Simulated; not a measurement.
# SrFe2As2: parallel and opposed starts

Aim: find out whether SrFe2As2 carries moments, and which collinear order costs least.

Program: an electronic-structure code. Level of theory: PBEsol; plane-wave spin-polarised DFT, collinear, PAW, self-consistent single point; PAW set soft_1. Results are calculated unless marked as measured.

Report form: the programs' logs are mostly left out.

In doubt: couplings from runs with rigid moments are approximate, which bears on exchange couplings and what follows from them.

## 1. The structure

The structure is tetragonal, space group I4/mmm (No. 139). Conventional cell: a = 3.924 Å, b = 3.924 Å, c = 12.364 Å, α = 90.00°, β = 90.00°, γ = 90.00°. Nearest to Sr lie 8 As at 3.27 Å and 8 Fe at 3.66 Å. Fe has 4 As at 2.39 Å and 4 Fe at 2.77 Å and 4 Sr at 3.66 Å nearest. As has 4 Fe at 2.39 Å and 4 Sr at 3.27 Å nearest. Farther neighbours are not listed.

## 2. Order 1, typed as ferro ++

A self-consistent run from these starting moments shows which magnetic state they lead to.

All moments start parallel, the simplest order.

Input file input.yaml:

```yaml
crystal:
  lattice:
    - [-1.96215, 1.96215, 6.1822]
    - [1.96215, -1.96215, 6.1822]
    - [1.96215, 1.96215, -6.1822]
  atoms:
    - { symbol: Sr, position: [0.0, 0.0, 0.0] }
    - { symbol: Fe, position: [0.25, 0.75, 0.5], spin: 2.8 }
    - { symbol: Fe, position: [0.75, 0.25, 0.5], spin: 2.8 }
    - { symbol: As, position: [0.36, 0.36, 0.0] }
    - { symbol: As, position: [0.64, 0.64, 0.0] }
magnetization:
  spin_polarized: true
kpoints:
  mp_grid: { grid: [14, 14, 14] }
hamiltonian:
  xc: pbesol
  pseudopotentials: { kind: paw, paw: { folder: soft_1 }, xc_functional: pbe }
scf:
  occupations: { method: fermi_dirac, width: 0.1 }
  lower_state_search: "off"
checkpoint:
  write: ground.run
  compress: false
  write_wavefunctions: false
  write_every: 100000
```

The run is started by

```console
$ dft run input.yaml --threads 4 --pin off --max-ram 8192MiB --backend cpu --events-out ev --progress --plain --runs-dir out
```

Wall time 2.3 min (4 threads of Arm Neoverse V1, shared host); peak memory 1.4 GiB.

Site moment by atom:

```
atom  site moment (μB)
 Sr1             0.003
 Fe2             0.609
 Fe3             0.609
 As4            -0.030
 As5            -0.030
```

The run ends ferromagnetic, with moments up to 0.609 μB.

## 3. Order 2, typed as antiferro +−

Opposed moments come next; the k mesh has the same density, so that energies compare.

Edit input.yaml of step 2 so:

```diff
@@ -8,3 +8,3 @@
     - { symbol: Fe, position: [0.25, 0.75, 0.5], spin: 2.8 }
-    - { symbol: Fe, position: [0.75, 0.25, 0.5], spin: 2.8 }
+    - { symbol: Fe, position: [0.75, 0.25, 0.5], spin: -2.8 }
     - { symbol: As, position: [0.36, 0.36, 0.0] }
```

It took 2.1 min on 4 threads; peak memory 1.5 GiB; 8.3 min of CPU time.

Site moment by atom:

```
atom  site moment (μB)
 Sr1              0.00
 Fe2              1.67
 Fe3             -1.67
 As4              0.00
 As5              0.00
```

The run ends antiferromagnetic, with moments up to 1.67 μB, 19.5 meV an atom below the first run in free energy.

## 4. Order 3, typed as antiferro q=(1/2,1/2,1/2) +−−+

Wavevectors q are in fractions of the reciprocal vectors of the first cell as typed.

This order needs a doubled cell of 10 atoms.

input.yaml, the sections that differ from step 3:

```yaml
crystal:
  lattice:
    - [-3.9243, 3.9243, 12.3644]
    - [0.0, 0.0, 12.3644]
    - [0.0, 3.9243, 0.0]
  atoms:
    - { symbol: Sr, position: [0.0, 0.0, 0.0] }
    - { symbol: Sr, position: [0.5, 0.0, 0.0] }
    - { symbol: Fe, position: [0.5, 0.75, 0.5], spin: 2.8 }
    - { symbol: Fe, position: [0.0, 0.75, 0.5], spin: -2.8 }
    - { symbol: Fe, position: [0.0, 0.25, 0.5], spin: -2.8 }
    - { symbol: Fe, position: [0.5, 0.25, 0.5], spin: 2.8 }
    - { symbol: As, position: [0.0, 0.36, 0.0] }
    - { symbol: As, position: [0.5, 0.36, 0.0] }
    - { symbol: As, position: [0.0, 0.64, 0.0] }
    - { symbol: As, position: [0.5, 0.64, 0.0] }
kpoints:
  mp_grid: { grid: [7, 14, 14] }
# magnetization, hamiltonian, scf, checkpoint: as in step 3
```

Wall time 81 s (4 threads); peak memory 2.8 GiB; 5.3 min of CPU time.

Site moment by atom:

```
atom  site moment (μB)
 Sr1              0.00
 Sr2              0.00
 Fe3              1.62
 Fe4             -1.62
 Fe5             -1.62
 Fe6              1.62
 As7              0.00
 As8              0.00
 As9              0.00
As10              0.00
```

The run ends antiferromagnetic, with moments up to 1.62 μB, 14.6 meV an atom below the first run in free energy.

## 5. Start 4: antiferro q=(0,0,1/2) +−−+

This order needs a doubled cell of 10 atoms.

This run holds the same structure in another cell (a 13.553 → 6.776 Å, b 12.364 → 6.776 Å, c 3.924 → 13.553 Å, α 90.0 → 146.3°, β 73.2 → 146.3°, γ 24.2 → 48.3°).

input.yaml, the sections that differ from step 4:

```yaml
crystal:
  lattice:
    - [-1.96215, 1.96215, 6.1822]
    - [1.96215, -1.96215, 6.1822]
    - [3.9243, 3.9243, -12.3644]
  atoms:
    - { symbol: Sr, position: [0.0, 0.0, 0.0] }
    - { symbol: Sr, position: [0.0, 0.0, 0.5] }
    - { symbol: Fe, position: [0.25, 0.75, 0.25], spin: 2.8 }
    - { symbol: Fe, position: [0.25, 0.75, 0.75], spin: -2.8 }
    - { symbol: Fe, position: [0.75, 0.25, 0.25], spin: -2.8 }
    - { symbol: Fe, position: [0.75, 0.25, 0.75], spin: 2.8 }
    - { symbol: As, position: [0.36, 0.36, 0.0] }
    - { symbol: As, position: [0.36, 0.36, 0.5] }
    - { symbol: As, position: [0.64, 0.64, 0.0] }
    - { symbol: As, position: [0.64, 0.64, 0.5] }
kpoints:
  mp_grid: { grid: [14, 14, 7] }
# magnetization, hamiltonian, scf, checkpoint: as in step 4
```

The job ended after 1.8 min (4 threads; peak memory 3.9 GiB).

The run ends antiferromagnetic, with moments up to 1.89 μB, 42.8 meV an atom below the first run in free energy.

## 6. Run 5 (antiferro q=(0,0,1/2) +−+−)

The cell is doubled to 10 atoms to hold this order.

Edit input.yaml of step 5 so:

```diff
@@ -10,4 +10,4 @@
     - { symbol: Fe, position: [0.25, 0.75, 0.75], spin: -2.8 }
-    - { symbol: Fe, position: [0.75, 0.25, 0.25], spin: -2.8 }
-    - { symbol: Fe, position: [0.75, 0.25, 0.75], spin: 2.8 }
+    - { symbol: Fe, position: [0.75, 0.25, 0.25], spin: 2.8 }
+    - { symbol: Fe, position: [0.75, 0.25, 0.75], spin: -2.8 }
     - { symbol: As, position: [0.36, 0.36, 0.0] }
```

Run time: 2.6 min. Hardware: 4 threads; peak memory 3.9 GiB; 10 min of CPU time.

The run ends antiferromagnetic, with moments up to 1.86 μB, 39.0 meV an atom below the first run in free energy.

## 7. The states side by side

Lowest of the starts tried; no proof of the ground state. Ranking, by row:

```
                   typed order        final state  order kept  energy over the lowest (meV an atom)  energy (meV a magnetic atom)  largest moment (μB)  net moment (μB a cell)  atoms
    antiferro q=(0,0,1/2) +--+  antiferromagnetic         yes                                     0                             0                1.893                       0     10
    antiferro q=(0,0,1/2) +-+-  antiferromagnetic         yes                                 3.808                         9.521                1.857                       0     10
                  antiferro +-  antiferromagnetic         yes                                 23.38                         58.46                1.672                       0      5
antiferro q=(1/2,1/2,1/2) +--+  antiferromagnetic         yes                                  28.2                         70.51                1.615                       0     10
                      ferro ++      ferromagnetic         yes                                 42.84                         107.1                0.609                   1.178      5
```

## 8. Check by the couplings

Couplings from a run on the lowest state (rigid moments), the nearest shells, then any above a tenth of the largest J:

```
 pair  distance (Å)  mean J (meV)  range within the shell (meV)
Fe–Fe          2.77         -10.4                            21
Fe–Fe          3.92         -10.3                             0
Fe–Fe          5.55         -1.79                           1.9
Fe–Fe          6.18         -1.69                             0
Fe–Fe          6.20          1.01                           1.5
Fe–Fe          6.78        0.0504                          0.49
Fe–Fe          7.32       -0.0663                          0.29
Fe–Fe          7.85         0.379                             0
```

With E = −Σ J e·e over ordered pairs, summed pair by pair out to 10.01 Å, the orders cost (meV a magnetic atom):

```
                   typed order  self-consistent  from the couplings
    antiferro q=(0,0,1/2) +--+              0.0                 0.0
    antiferro q=(0,0,1/2) +-+-              9.5               100.5
                  antiferro +-             58.5                93.9
antiferro q=(1/2,1/2,1/2) +--+             70.5               100.3
                      ferro ++            107.1               168.4
```

## 9. Results

```
lowest state found                : antiferromagnetic (typed antiferro q=(0,0,1/2) +−−+)
largest site moment in that state : 1.89 μB
net moment a cell in that state   : 0 μB
next state                        : antiferromagnetic, 9.52 meV a magnetic atom higher
```

Of the runs that finished, the antiferromagnetic state from the start «antiferro q=(0,0,1/2) +−−+» lies lowest, with moments up to 1.89 μB, 9.5 meV a magnetic atom below the next, another antiferromagnetic state. The couplings rank the orders otherwise than the self-consistent runs; why was not tested. These are free energies at a smearing of 0.1 eV; extrapolated to zero width the step to the next state is 12.0 meV a magnetic atom.

To bear in mind: Only free energies at a smearing of 0.1 eV are compared; with states at the Fermi level the differences shift at zero width. Only 5 distinct collinear end states were compared; further patterns, canted and longer-period orders are not in the ranking. The cell is a database entry; whether it is the phase that this substance takes at low temperature was not checked, so the results belong to this structure alone. The program's own search for lower states was off in the run that this rests on.

[Logs and program files are shortened in this print: banners, set-up blocks, solver, clock and traceback lines can be left out without a mark of their own.]

[Logs are printed without paths, hosts, clocks, repeated set-up lines and the standing remarks that a program may print on its own settings, such as how far it seeks lower states.]

[Hosts, paths, dates, database ids (printed as entryN), source tags and the programs' standing remarks are cut or masked in the printed files.]

[Where a cell is said to come from a database of computed structures, the database is the Materials Project.]
